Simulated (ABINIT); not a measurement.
## Pt: vibrational entropy S against temperature, fitted and tested on a withheld row

System: Pt, 1 Pt in the cell, space group Fm-3m. Cell as run: a = 2.807, b = 2.807, c = 2.807 Å, angles 60.0, 60.0, 60.0°, 1 atoms. From the study “Pt (Fm-3m): electron-phonon coupling”.

Method: DFT PBE, scalar-relativistic, plane waves, PseudoDojo norm-conserving pseudopotentials (ABINIT 10.8.3). Settings shared by all rows: cutoff 38 Ha, 12×12×12 k-mesh, nonlocal form Legendre, Gaussian occupations, smearing width 0.01 Ha, 4×4×4 q-mesh, DOS mesh 20×20×20. The base run prints -0.78 GPa, mostly the error of a finite basis; the relaxation, with a smoothed and higher cutoff, had brought the cell to rest. These are harmonic frequencies at zero temperature: anharmonic shifts and linewidths and thermal expansion are left out. Spin-orbit coupling is left out, which can matter for the heavy elements here.

Harmonic thermodynamic functions per atom, summed over the density of states scaled to three modes an atom; melting is ignored.

The table, with one value held back:

| temperature (K) | vibrational entropy S (J/mol-atom/K) |
| --- | --- |
| 0 | 0.00 |
| 50 | 6.17 |
| 100 | 17.34 |
| 200 | 32.59 |
| 300 | 42.30 |
| 400 | 49.33 |
| 500 | 54.82 |
| 600 | 59.34 |
| 700 | 63.16 |
| 800 | 66.47 |
| 900 | 69.40 |
| 1000 | ? |

Q: Choose a law, fit it, and give the withheld vibrational entropy S (temperature = 1000 K).

**Law.** At high temperature the harmonic entropy is S = 3R [ln(T/θ₀) + 1] + b/T², with kθ₀ the geometric mean of ħω, so S − 3R ln T is a straight line in 1/T² (3R = 24.943 J/(mol K), T in K). Only rows from 300 K up are used. In symbols, S − 3R ln T = c0 + c1 (10⁴/T²), with vibrational entropy S in J/mol-atom/K.

**Fit.** Least squares on 7 rows: the means are 0.0413953 for 10⁴/T² and -100.185 for S − 3R ln T; the sums about the means are Sxx = 0.00744136 and Sxy = 0.0228061. So c1 = Sxy/Sxx = 3.0648 and c0 = -100.185 − c1 × 0.0413953 = -100.311.

| temperature (K) | 10⁴/T² | S − 3R ln T | computed | fit | computed − fit |
| --- | --- | --- | --- | --- | --- |
| 300 | 0.11111 | -99.9717 | 42.30 | 42.301 | -0.001 |
| 400 | 0.0625 | -100.1175 | 49.33 | 49.328 | 0.002 |
| 500 | 0.04 | -100.1935 | 54.82 | 54.825 | -0.005 |
| 600 | 0.027778 | -100.2212 | 59.34 | 59.335 | 0.005 |
| 700 | 0.020408 | -100.2462 | 63.16 | 63.158 | 0.002 |
| 800 | 0.015625 | -100.2669 | 66.47 | 66.474 | -0.004 |
| 900 | 0.012346 | -100.2749 | 69.40 | 69.402 | -0.002 |

The intercept is 3R (1 − ln θ₀), so θ₀ = exp(1 − c0/3R) = 152 K, or 105 cm⁻¹.

**Prediction.** At temperature = 1000 K, 10⁴/T² = 0.01, the fit gives S − 3R ln T = -100.2804, so the law predicts 72.023 J/mol-atom/K. The computed value is 72.02 J/mol-atom/K, within one unit of its last digit of the prediction. The row lies beyond the fitted rows, so this is an extrapolation.

Wall times in the study that this comes from, which may hold more runs than are used here (ABINIT, PBE, Pt, 1 atom, k-mesh 12×12×12, cutoff 38 Ha), on shared hosts:

| run | q-mesh | hardware | wall time |
| --- | --- | --- | --- |
| single point | – | 16 MPI ranks of Arm Neoverse V1 | 5.3 s |
| phonons by linear response | 4×4×4 | 16 MPI ranks of Arm Neoverse V1 | 16 min |
| phonon density of states | 4×4×4 | 1 thread of Arm Neoverse V1 | 0.66 s |

Each time is that of one step. Some steps read the files of earlier runs, which need not all be listed here.

[Hosts, paths, dates, database ids (printed as entryN), source tags and the programs' standing remarks are cut or masked in the printed files.]
